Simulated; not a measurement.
# ScAl2 with Si on a Al site: unfolded bands, part 2 of 2

How much of the parent's band structure survives the defect in ScAl2 with Si on a Al site?

DFT, PBEsol, plane-wave PAW, default files, scalar-relativistic.

So far. Step 2 (The host crystal): The run ends at a pressure of -1.03 GPa.

## 4. Effective bands (continued)

The intensity has structure finer than the step of the table below, so its rows give means over 2 eV, whole bins alone (the curve runs from -29.8 to 1.43 eV). Peaks (eV: height): Sc L-alpha -0.4: 99.7; Al K-beta -1.9: 99.9; Al L2,3 -8.4: 95.6, -4.0: 99.7, -0.8: 55.3; Si K-beta -2.8: 99.8; Si L2,3 -9.7: 99.1, -4.8: 24.8.

Shapes are the site's partial DOS without matrix elements, which overweights lines from ligand s bands. The intensity by emission energy less the core level's binding energy, zero at the Fermi level; means over each step; values in % of the unpolarised maximum:

```csv
emission energy less the core level's binding energy (eV),Sc L-alpha,Al K-beta,"Al L2,3",Si K-beta,"Si L2,3"
-28,0.242,2.02,0.626,1.03,0.0939
-26,0.0570,0.507,0.121,0.307,0.0359
-24,0.0275,0.204,0.0660,0.167,0.0355
-22,0.0274,0.185,0.0723,0.172,0.0456
-20,0.0320,0.212,0.0926,0.207,0.0633
-18,0.0401,0.270,0.130,0.270,0.0952
-16,0.0534,0.377,0.201,0.376,0.161
-14,0.0769,0.590,0.367,0.577,0.341
-12,0.130,1.21,1.01,1.06,1.34
-10,0.571,7.11,20.8,4.29,44.4
-8,2.88,25.2,73.6,22.2,18.0
-6,4.24,35.0,43.7,37.1,13.2
-4,14.4,63.6,76.2,75.6,15.7
-2,41.6,92.7,36.7,78.2,7.63
0,53.3,41.7,20.8,25.9,5.12
```

Sums over each group's atoms; left-over states aren't shared out by site. Site centres, by row:

```csv
group,element,shell,occupied states,centre of occupied part (eV),centre up to the window's top (eV)
Sc1,Sc,4s,2.693,-4.734,-2.499
Sc1,Sc,3p,35.59,-27.87,-27.87
Sc1,Sc,3d,11.94,-1.767,0.2106
Sc2,Sc,4s,0.8917,-4.664,-2.475
Sc2,Sc,3p,11.87,-27.86,-27.86
Sc2,Sc,3d,3.959,-1.716,0.2199
Al9,Al,3s,5.107,-5.468,-4.461
Al9,Al,3p,14.21,-3.829,-3.118
Al11,Al,3s,5.032,-5.419,-4.511
Al11,Al,3p,14.37,-3.683,-3.013
Al21,Al,3s,2.522,-5.403,-4.594
Al21,Al,3p,7.214,-3.643,-3
Si22,Si,3s,1.23,-7.234,-5.245
Si22,Si,3p,2.964,-3.84,-3.221
```

The spectra weight each projected shell by its atomic cross section (Dirac–Hartree–Slater) and angular factor, for linear light with the analyser at 30° from the polarisation. Broadening, on top of any smearing of the DOS itself: a Gaussian of 0.15 eV and a Lorentzian of 0.1 eV plus 0.03 times the binding energy (full widths), Fermi edge at 20 K. Curves are cut 10 eV under the photon energy, above any shell that the free atom's threshold puts out of reach, or at the lower edge of the window: 11.2 eV at 21.2 eV, 26.8 eV at 40.8 eV, 29.8 eV at 100 eV, 29.8 eV at 1486.7 eV and 29.8 eV at 9251.7 eV. A star in tables and legends marks shells that hold the states left over by the projection (0.8 % of the filled ones), a stand-in for orbitals that the files don't project on. Dipole terms alone, which is rough above 3 keV; no background, satellites or final-state effects.

How the area divides among the shells (%):

```csv
shell,21.2 eV,40.8 eV,100 eV,1486.7 eV,9251.7 eV
Al 3s,6.6,8.2,5.0,7.2,21.4
Al 3p,3.2,11.1,9.4,1.6,0.6
Sc 4s,1.0,0.9,0.6,1.2,5.9
Sc 3p,0.0,0.0,52.2,87.5,68.3
Sc 3d,87.5,77.7,30.6,0.9,0.1
Si 3s,0.5,1.0,0.7,1.1,3.5
```

Cross sections used, in Mb an electron:

```csv
shell,21.2 eV,40.8 eV,100 eV,1486.7 eV,9251.7 eV
Al 3s,0.15,0.15,0.053,3.5e-4,2.9e-6
Al 3p,0.070,0.10,0.040,4.0e-5,5.9e-8
Sc 4s,0.085,0.060,0.021,2.0e-4,2.8e-6
Sc 3p,-,-,0.22,0.0015,4.4e-6
Sc 3d,3.1,1.8,0.33,5.7e-5,2.4e-8
Si 3s,0.13,0.19,0.076,5.3e-4,4.8e-6
```

States with weight above 0.08 nearest the zero at Γ of the zone, within the window kept, -8.9 to 2.7 eV (levels that the program groups as degenerate share a row):

```csv
E (eV),"weight, total"
-4.22,0.89
-3.62,0.10
-2.73,0.91
-2.63,1.92
-2.57,0.99
-2.45,2.00
-1.77,1.98
0.26,0.99
1.89,0.95
2.08,1.99
```

States with weight above 0.08 nearest the zero at X of the zone, within the window kept, -8.9 to 2.7 eV (levels that the program groups as degenerate share a row):

```csv
E (eV),"weight, total"
0.07,0.66
0.24,0.33
0.24,0.67
0.26,0.33
0.41,0.33
0.63,0.33
0.64,0.67
0.65,0.67
0.66,0.33
0.74,0.33
```

States with weight above 0.08 nearest the zero at U of the zone, within the window kept, -8.9 to 2.7 eV (levels that the program groups as degenerate share a row):

```csv
E (eV),"weight, total"
-0.84,0.90
-0.78,0.24
-0.71,0.66
-0.36,0.12
-0.15,0.14
-0.09,0.85
0.66,0.98
0.79,0.96
1.14,0.97
1.38,0.98
```

States with weight above 0.08 nearest the zero at K of the zone, within the window kept, -8.9 to 2.7 eV (levels that the program groups as degenerate share a row):

```csv
E (eV),"weight, total"
-0.84,0.90
-0.78,0.24
-0.71,0.66
-0.36,0.12
-0.15,0.14
-0.09,0.85
0.66,0.98
0.79,0.96
1.14,0.97
1.38,0.98
```

The largest force component on a free atom is 0.003 eV/Å, so the atoms are at rest for these settings too. At the Fermi level the DOS is 15.52 states/eV a cell, and on the broadened curves Sc 3d holds 62 % of the total there.

## 5. Results

- least gap of the main run, on its meshes and path: under 0.05 eV or none
- weight of the stored levels near the edges (6 eV each way at most) held by levels of under half a state: 22 %, in 17.2 levels a point
- strongest listed peak within 13 eV of the zero, at 1486.7 eV: 0.8 eV binding, led by Al 3s
- strongest listed peak within 13 eV of the zero, at 21.2 eV: 0.2 eV binding, mostly Sc 3d
- Sc 3d centre of the filled part: -1.75 eV (2.0 states an atom)

**Reading.** In ScAl2 with Si on a Al site, 63 % of the unfolded weight of the stored levels near the edges (6 eV each way at most) lies in levels of weight 0.8 or more, which follow one band of the small cell, and 22 % in levels under 0.5 (counting the strongest levels, 40 or so a point); close or degenerate levels can share a band's weight without a visible splitting, and the cell has no clear gap on its mesh. At 21.2 eV the valence spectrum has its highest listed peaks within 10.8 eV at 0.2 eV (Sc 3d), 0.8 eV (Sc 3d) and 1.6 eV (Sc 3d). At 1486.7 eV the valence spectrum has its highest listed peaks within 13 eV at 0.8 eV (mixed, Al 3s leading), 1.6 eV (mixed, Al 3s leading), 3.8 eV (Al 3s), 5.0 eV (Al 3s) and 8.4 eV (Al 3s), and the deeper Sc 3p line at 27.9 eV is higher still (without the spin–orbit splitting that a measurement shows). The shell named is the one with most of the intensity, cross sections included, not always the one with most states there. In the main run, from 1486.7 eV towards hard X-rays the Al 3s share grows by 14 points, as its cross section falls more slowly with photon energy than those of the shells it gains on. The structure comes from a computed Materials Project entry, not from a measurement. Point labels of the unfolded spectra are those of the small cell's ideal zone; band tables of other cells use their own zones, and a strained cell shifts the points a little. One cell of 24 atoms and one direction of each star were sampled; over many such cells the split levels would merge into broadened bands.

Wall times of the underlying runs (PBEsol, cutoff 420 eV), all on 2 threads of Arm Neoverse N1, shared host:

| run | formula | atoms | k-mesh | wall time |
| --- | --- | --- | --- | --- |
| SCF | ScAl2 | 6 | 6×6×6 | 2 s |
| relaxation of atoms | Sc8Al15Si | 24 | 4×4×4 | 86 s |
| SCF, states at listed k-points and DOS | Sc8Al15Si | 24 | 4×4×4 | 2.6 min |

[Logs are printed without paths, hosts, clocks, repeated set-up lines and the standing remarks that a program may print on its own settings, such as how far it seeks lower states.]

[Hosts, paths, dates, database ids (printed as entryN), source tags and the programs' standing remarks are cut or masked in the printed files.]

[Maps of the electrostatic potential energy from the program leave out the sawtooth potential of an applied field or a dipole correction, so their vacuum need not be flat; work functions include it.]
